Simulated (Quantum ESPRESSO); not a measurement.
# Band extrema and thermoelectric coefficients of ZnCdS2, part 3 of 7

Aim: where do the bands of ZnCdS2 have their extrema, how heavy are electrons and holes, and what Seebeck coefficient follows?

Quantum ESPRESSO 7.5; DFT LDA, scalar-relativistic, plane waves, GBRV ultrasoft pseudopotentials.

So far, gap on the ground-state mesh (eV): step 2 (a first look on a coarse mesh) 1.03; step 3 (relaxing the structure) 1.27. The relaxed cell has a = 3.885, c = 6.461 Å (conventional setting).

**4. Ground state**

The self-consistent density of the unstrained cell, on which its band runs build.

The input, scf.in:

```
&control
   calculation = 'scf'
   prefix = 'x'
   outdir = './tmp'
   pseudo_dir = './pseudo'
   tprnfor = .true.
   tstress = .true.
/
&system
   ibrav = 0
   nat = 4
   ntyp = 3
   ecutwfc = 45.0
   ecutrho = 270.0
   occupations = 'fixed'
   nbnd = 24
/
&electrons
   conv_thr = 1.0d-12
   mixing_beta = 0.7
   electron_maxstep = 100
/
ATOMIC_SPECIES
 Zn     65.3800  Zn.upf
 Cd    112.4140  Cd.upf
 S      32.0600  S.upf
CELL_PARAMETERS angstrom
     3.884714198    0.000000000    0.000000000
    -1.942357099    3.364261182    0.000000000
     0.000000000    0.000000000    6.461391916
ATOMIC_POSITIONS crystal
 Zn     0.000000000   0.000000000   0.998975194
 Cd     0.333333333   0.666666667   0.508112944
 S      0.333333333   0.666666667   0.891995653
 S      0.000000000   0.000000000   0.352916208
K_POINTS automatic
 9 9 4 0 0 0
```

Command:

```bash
$ OMP_NUM_THREADS=1 mpirun -n 4 pw.x -nk 4 -in scf.in > scf.out
```

The program printed:

```text
[banner, memory and clock lines left out]
Program PWSCF v.7.5

     Message from routine setup:
     using ibrav=0 with symmetry is DISCOURAGED, use correct ibrav instead

     G-vector sticks info

     bravais-lattice index     =            0
     lattice parameter (alat)  =       7.3410  a.u.
     unit-cell volume          =     569.8643 (a.u.)^3
     number of atoms/cell      =            4
     number of atomic types    =            3
     number of electrons       =        44.00
     number of Kohn-Sham states=           24
     kinetic-energy cutoff     =      45.0000  Ry
     charge density cutoff     =     270.0000  Ry
     scf convergence threshold =      1.0E-12
     mixing beta               =       0.7000
     number of iterations used =            8  plain     mixing
     Exchange-correlation=  SLA  PZ   NOGX NOGC
                           (   1   1   0   0   0   0   0)

     celldm(1)=   7.341046  celldm(2)=   0.000000  celldm(3)=   0.000000
     celldm(4)=   0.000000  celldm(5)=   0.000000  celldm(6)=   0.000000

     crystal axes: (cart. coord. in units of alat)
               a(1) = (   1.000000   0.000000   0.000000 )
               a(2) = (  -0.500000   0.866025   0.000000 )
               a(3) = (   0.000000   0.000000   1.663286 )

     reciprocal axes: (cart. coord. in units 2 pi/alat)
               b(1) = (  1.000000  0.577350 -0.000000 )
               b(2) = (  0.000000  1.154701  0.000000 )
               b(3) = (  0.000000 -0.000000  0.601219 )

     PseudoPot. # 1 for Zn read from file:
     ./pseudo/Zn.upf
     Pseudo is Ultrasoft, Zval = 20.0
     Using radial grid of  943 points,  6 beta functions with:
                l(1) =   0
                l(2) =   0
                l(3) =   1
                l(4) =   1
                l(5) =   2
                l(6) =   2
     Q(r) pseudized with  8 coefficients,  rinner =    1.100   1.100   1.100
                                                       1.100   1.100

     PseudoPot. # 2 for Cd read from file:
     ./pseudo/Cd.upf
     Pseudo is Ultrasoft + core correction, Zval = 12.0
     Using radial grid of  889 points,  6 beta functions with:
                l(1) =   0
                l(2) =   0
                l(3) =   1
                l(4) =   1
                l(5) =   2
                l(6) =   2
     Q(r) pseudized with  6 coefficients,  rinner =    1.000   1.000   1.000
                                                       1.000   1.000

     PseudoPot. # 3 for S  read from file:
     ./pseudo/S.upf
     Pseudo is Ultrasoft + core correction, Zval =  6.0
     Using radial grid of  907 points,  6 beta functions with:
                l(1) =   0
                l(2) =   0
                l(3) =   1
                l(4) =   1
                l(5) =   2
                l(6) =   2
     Q(r) pseudized with  8 coefficients,  rinner =    1.300   1.300   1.300
                                                       1.300   1.300

     atomic species   valence    mass     pseudopotential
     Zn               20.00    65.38000     Zn( 1.00)
     Cd               12.00   112.41400     Cd( 1.00)
     S                 6.00    32.06000     S ( 1.00)

      6 Sym. Ops. (no inversion) found

   Cartesian axes

     site n.     atom                  positions (alat units)
         1        Zn     tau(   1) = (   0.0000000   0.0000000   1.6615818  )
         2        Cd     tau(   2) = (  -0.0000000   0.5773503   0.8451373  )
         3        S      tau(   3) = (  -0.0000000   0.5773503   1.4836442  )
         4        S      tau(   4) = (   0.0000000   0.0000000   0.5870007  )

     number of k points=    43
                       cart. coord. in units 2pi/alat
        k(    1) = (   0.0000000   0.0000000   0.0000000), wk =   0.0061728
        k(    2) = (   0.0000000   0.0000000   0.1503049), wk =   0.0123457
        k(    3) = (   0.0000000   0.0000000  -0.3006097), wk =   0.0061728
        k(    4) = (   0.0000000   0.1283001   0.0000000), wk =   0.0370370
        k(    5) = (   0.0000000   0.1283001   0.1503049), wk =   0.0370370
        k(    6) = (   0.0000000   0.1283001  -0.3006097), wk =   0.0370370
        k(    7) = (   0.0000000   0.2566001   0.0000000), wk =   0.0370370
        k(    8) = (   0.0000000   0.2566001   0.1503049), wk =   0.0370370
        k(    9) = (   0.0000000   0.2566001  -0.3006097), wk =   0.0370370
        k(   10) = (   0.0000000   0.3849002   0.0000000), wk =   0.0370370
        k(   11) = (   0.0000000   0.3849002   0.1503049), wk =   0.0370370
        k(   12) = (   0.0000000   0.3849002  -0.3006097), wk =   0.0370370
        k(   13) = (   0.0000000   0.5132002   0.0000000), wk =   0.0370370
        k(   14) = (   0.0000000   0.5132002   0.1503049), wk =   0.0370370
        k(   15) = (   0.0000000   0.5132002  -0.3006097), wk =   0.0370370
        k(   16) = (   0.1111111   0.1924501   0.0000000), wk =   0.0370370
[...]
k(   36) = (   0.3333333   0.5773503  -0.3006097), wk =   0.0123457
        k(   37) = (   0.0000000  -0.1283001   0.1503049), wk =   0.0370370
        k(   38) = (   0.0000000  -0.2566001   0.1503049), wk =   0.0370370
        k(   39) = (   0.0000000  -0.3849002   0.1503049), wk =   0.0370370
        k(   40) = (   0.0000000  -0.5132002   0.1503049), wk =   0.0370370
        k(   41) = (  -0.1111111  -0.3207501   0.1503049), wk =   0.0740741
        k(   42) = (  -0.1111111  -0.4490502   0.1503049), wk =   0.0740741
        k(   43) = (  -0.2222222  -0.5132002   0.1503049), wk =   0.0740741

     Dense  grid:    42645 G-vectors     FFT dimensions: (  40,  40,  64)

     Smooth grid:    23297 G-vectors     FFT dimensions: (  32,  32,  54)

     Initial potential from superposition of free atoms

     starting charge      43.4998, renormalised to      44.0000

     negative rho (up, down):  1.959E-02 0.000E+00
     Starting wfcs are   30 randomized atomic wfcs

     per-process dynamical memory:    65.4 Mb

     Self-consistent Calculation

     iteration #  1     ecut=    45.00 Ry     beta= 0.70
     Davidson diagonalization with overlap
     ethr =  1.00E-02,  avg # of iterations =  2.3

     negative rho (up, down):  1.989E-02 0.000E+00

     total energy              =    -623.26994310 Ry
     estimated scf accuracy    <       1.36035072 Ry

     iteration #  2     ecut=    45.00 Ry     beta= 0.70
     Davidson diagonalization with overlap
     ethr =  3.09E-03,  avg # of iterations =  3.7

     negative rho (up, down):  1.975E-02 0.000E+00

     total energy              =    -623.72514390 Ry
     estimated scf accuracy    <       2.64484595 Ry

[...]
Davidson diagonalization with overlap
     ethr =  2.56E-12,  avg # of iterations =  3.4

     negative rho (up, down):  2.003E-02 0.000E+00

     total energy              =    -624.13939985 Ry
     estimated scf accuracy    <          1.6E-10 Ry

     iteration # 14     ecut=    45.00 Ry     beta= 0.70
     Davidson diagonalization with overlap
     ethr =  3.54E-13,  avg # of iterations =  6.0

     negative rho (up, down):  2.003E-02 0.000E+00

     total energy              =    -624.13939985 Ry
     estimated scf accuracy    <          1.8E-11 Ry

     iteration # 15     ecut=    45.00 Ry     beta= 0.70
     Davidson diagonalization with overlap
     ethr =  1.00E-13,  avg # of iterations =  3.2

     negative rho (up, down):  2.003E-02 0.000E+00

     total energy              =    -624.13939985 Ry
     estimated scf accuracy    <          2.7E-12 Ry

     iteration # 16     ecut=    45.00 Ry     beta= 0.70
     Davidson diagonalization with overlap
     ethr =  1.00E-13,  avg # of iterations =  1.2

     negative rho (up, down):  2.003E-02 0.000E+00

     End of self-consistent calculation

          k = 0.0000 0.0000 0.0000 (  2925 PWs)   bands (ev):

  -117.7348 -72.3689 -72.3671 -72.3671  -6.5313  -5.6954  -1.2920  -1.2920
    -1.0764  -0.8201  -0.8201   0.0075   0.0075   0.4040   0.4095   0.4095
     1.2184   5.5806   5.5806   6.3945   6.6996   6.6996   7.9660   9.5208

          k = 0.0000 0.0000 0.1503 (  2900 PWs)   bands (ev):

  -117.7348 -72.3688 -72.3671 -72.3671  -6.4439  -5.7996  -1.2924  -1.2924
    -1.1787  -0.8224  -0.8224   0.0093   0.0093   0.1174   0.4092   0.4092
     2.0765   5.2671   5.6780   5.6780   6.5786   6.5786   8.8604   9.6561

          k = 0.0000 0.0000-0.3006 (  2894 PWs)   bands (ev):

  -117.7348 -72.3688 -72.3670 -72.3670  -6.3116  -5.9489  -1.2928  -1.2928
    -1.2731  -0.8248  -0.8248  -0.0070   0.0111   0.0111   0.4087   0.4087
     3.5660   3.6407   5.8105   5.8105   6.4227   6.4227   9.3125  10.0266

          k = 0.0000 0.1283 0.0000 (  2897 PWs)   bands (ev):

  -117.7348 -72.3688 -72.3671 -72.3671  -6.4580  -5.6624  -1.2692  -1.2657
    -1.0541  -0.8314  -0.8177   0.0111   0.0295   0.3627   0.4103   0.4475
     1.3332   4.9180   5.3967   5.9249   6.3678   6.6003   8.6703  10.0303

          k = 0.0000 0.1283 0.1503 (  2894 PWs)   bands (ev):

  -117.7348 -72.3688 -72.3671 -72.3671  -6.3739  -5.7599  -1.2668  -1.2659
    -1.1551  -0.8350  -0.8202   0.0091   0.0316   0.1413   0.4063   0.4088
     2.1425   4.8986   5.2438   5.5075   6.2133   6.4584   9.3663  10.0923

          k = 0.0000 0.1283-0.3006 (  2902 PWs)   bands (ev):

  -117.7348 -72.3688 -72.3671 -72.3671  -6.2469  -5.9007  -1.2703  -1.2662
[...]
k = 0.0000 0.2566 0.0000 (  2884 PWs)   bands (ev):

[...]
k = 0.0000 0.2566 0.1503 (  2898 PWs)   bands (ev):

[...]
k = 0.0000 0.2566-0.3006 (  2908 PWs)   bands (ev):

[...]
k = 0.0000 0.3849 0.0000 (  2906 PWs)   bands (ev):

[...]
k = 0.0000 0.3849 0.1503 (  2905 PWs)   bands (ev):

[...]
k = 0.0000 0.3849-0.3006 (  2906 PWs)   bands (ev):

[...]
k = 0.0000 0.5132 0.0000 (  2916 PWs)   bands (ev):

[...]
k = 0.0000 0.5132 0.1503 (  2911 PWs)   bands (ev):

[...]
k = 0.0000 0.5132-0.3006 (  2912 PWs)   bands (ev):

[...]
k = 0.1111 0.1925 0.0000 (  2888 PWs)   bands (ev):

[...]
k = 0.1111 0.1925 0.1503 (  2904 PWs)   bands (ev):

[...]
k = 0.1111 0.1925-0.3006 (  2900 PWs)   bands (ev):

[...]
k = 0.1111 0.3208 0.0000 (  2897 PWs)   bands (ev):

[...]
k = 0.1111 0.3208 0.1503 (  2903 PWs)   bands (ev):

[...]
k = 0.1111 0.3208-0.3006 (  2900 PWs)   bands (ev):

[...]
k = 0.1111 0.4491 0.0000 (  2905 PWs)   bands (ev):

[...]
k = 0.1111 0.4491 0.1503 (  2909 PWs)   bands (ev):

[...]
k = 0.1111 0.4491-0.3006 (  2906 PWs)   bands (ev):

[...]
k = 0.1111 0.5774 0.0000 (  2914 PWs)   bands (ev):

[...]
k = 0.1111 0.5774 0.1503 (  2903 PWs)   bands (ev):

[...]
k = 0.1111 0.5774-0.3006 (  2906 PWs)   bands (ev):

[...]
k = 0.2222 0.3849 0.0000 (  2902 PWs)   bands (ev):

[...]
k = 0.2222 0.3849 0.1503 (  2907 PWs)   bands (ev):

[...]
k = 0.2222 0.3849-0.3006 (  2912 PWs)   bands (ev):

[...]
k = 0.2222 0.5132 0.0000 (  2915 PWs)   bands (ev):

[...]
k = 0.2222 0.5132 0.1503 (  2914 PWs)   bands (ev):

[...]
k = 0.2222 0.5132-0.3006 (  2916 PWs)   bands (ev):

[...]
k = 0.3333 0.5774 0.0000 (  2892 PWs)   bands (ev):

[...]
k = 0.3333 0.5774 0.1503 (  2898 PWs)   bands (ev):

[...]
k = 0.3333 0.5774-0.3006 (  2940 PWs)   bands (ev):

[...]
k = 0.0000-0.1283 0.1503 (  2894 PWs)   bands (ev):

[...]
k = 0.0000-0.2566 0.1503 (  2898 PWs)   bands (ev):

[...]
k = 0.0000-0.3849 0.1503 (  2905 PWs)   bands (ev):

[...]
k = 0.0000-0.5132 0.1503 (  2911 PWs)   bands (ev):

[...]
k =-0.1111-0.3208 0.1503 (  2903 PWs)   bands (ev):

[...]
-0.9906  -0.8416  -0.7737   0.0785   0.1178   0.2105   0.4154   0.4458
     2.2063   3.3800   4.0823   4.6084   5.5884   5.8038   9.9098  11.2042

          k =-0.1111-0.4491 0.1503 (  2909 PWs)   bands (ev):

  -117.7348 -72.3688 -72.3673 -72.3671  -5.8023  -5.5279  -1.1725  -1.1036
    -0.9032  -0.7703  -0.6732   0.1442   0.1727   0.2692   0.4310   0.5397
     1.7714   2.7144   3.8572   4.2449   5.2179   5.4944   9.8858  10.9807

          k =-0.2222-0.5132 0.1503 (  2914 PWs)   bands (ev):

  -117.7348 -72.3688 -72.3673 -72.3672  -5.6602  -5.5145  -1.1858  -1.0114
    -0.8983  -0.7970  -0.5468   0.1635   0.2428   0.3246   0.4279   0.6388
     1.7062   2.4470   3.3279   4.3137   4.6507   5.1103  10.5892  11.5715

     highest occupied, lowest unoccupied level (ev):     6.6996    7.9660

!    total energy              =    -624.13939985 Ry
     estimated scf accuracy    <          2.9E-14 Ry

     The total energy is the sum of the following terms:
     one-electron contribution =    -517.23928946 Ry
     hartree contribution      =     279.04552104 Ry
     xc contribution           =     -97.45402061 Ry
     ewald contribution        =    -288.49161083 Ry

     convergence has been achieved in  16 iterations

     negative rho (up, down):  2.003E-02 0.000E+00

     Forces acting on atoms (cartesian axes, Ry/au):

     atom    1 type  1   force =     0.00000000    0.00000000   -0.00000548
     atom    2 type  2   force =     0.00000000    0.00000000    0.00000288
     atom    3 type  3   force =     0.00000000    0.00000000   -0.00000841
     atom    4 type  3   force =     0.00000000    0.00000000    0.00001101

     Total force =     0.000015     Total SCF correction =     0.000001

     Computing stress (Cartesian axis) and pressure

     negative rho (up, down):  2.003E-02 0.000E+00
          total   stress  (Ry/bohr**3)                   (kbar)     P=        1.25
   0.00000863   0.00000000   0.00000000            1.27        0.00        0.00
   0.00000000   0.00000863   0.00000000            0.00        1.27        0.00
   0.00000000   0.00000000   0.00000817            0.00        0.00        1.20

     XML data file, charge density, pseudopotentials, collected wavefunctions
```

It took 21 s on 4 MPI ranks of Intel Xeon Platinum 8488C (Sapphire Rapids), shared host; peak memory 0.11 GiB.

At this level the gap is 1.27 eV on the k-mesh of the self-consistent run, which can miss the band edges.

(Part 3 of 7 ends here.)

[Launcher and loader lines and one remark on files are left out of these logs.]

[Logs are printed without paths, hosts, clocks, repeated set-up lines and the standing remarks that a program may print on its own settings, such as how far it seeks lower states.]

[Hosts, paths, dates, database ids (printed as entryN), source tags and the programs' standing remarks are cut or masked in the printed files.]
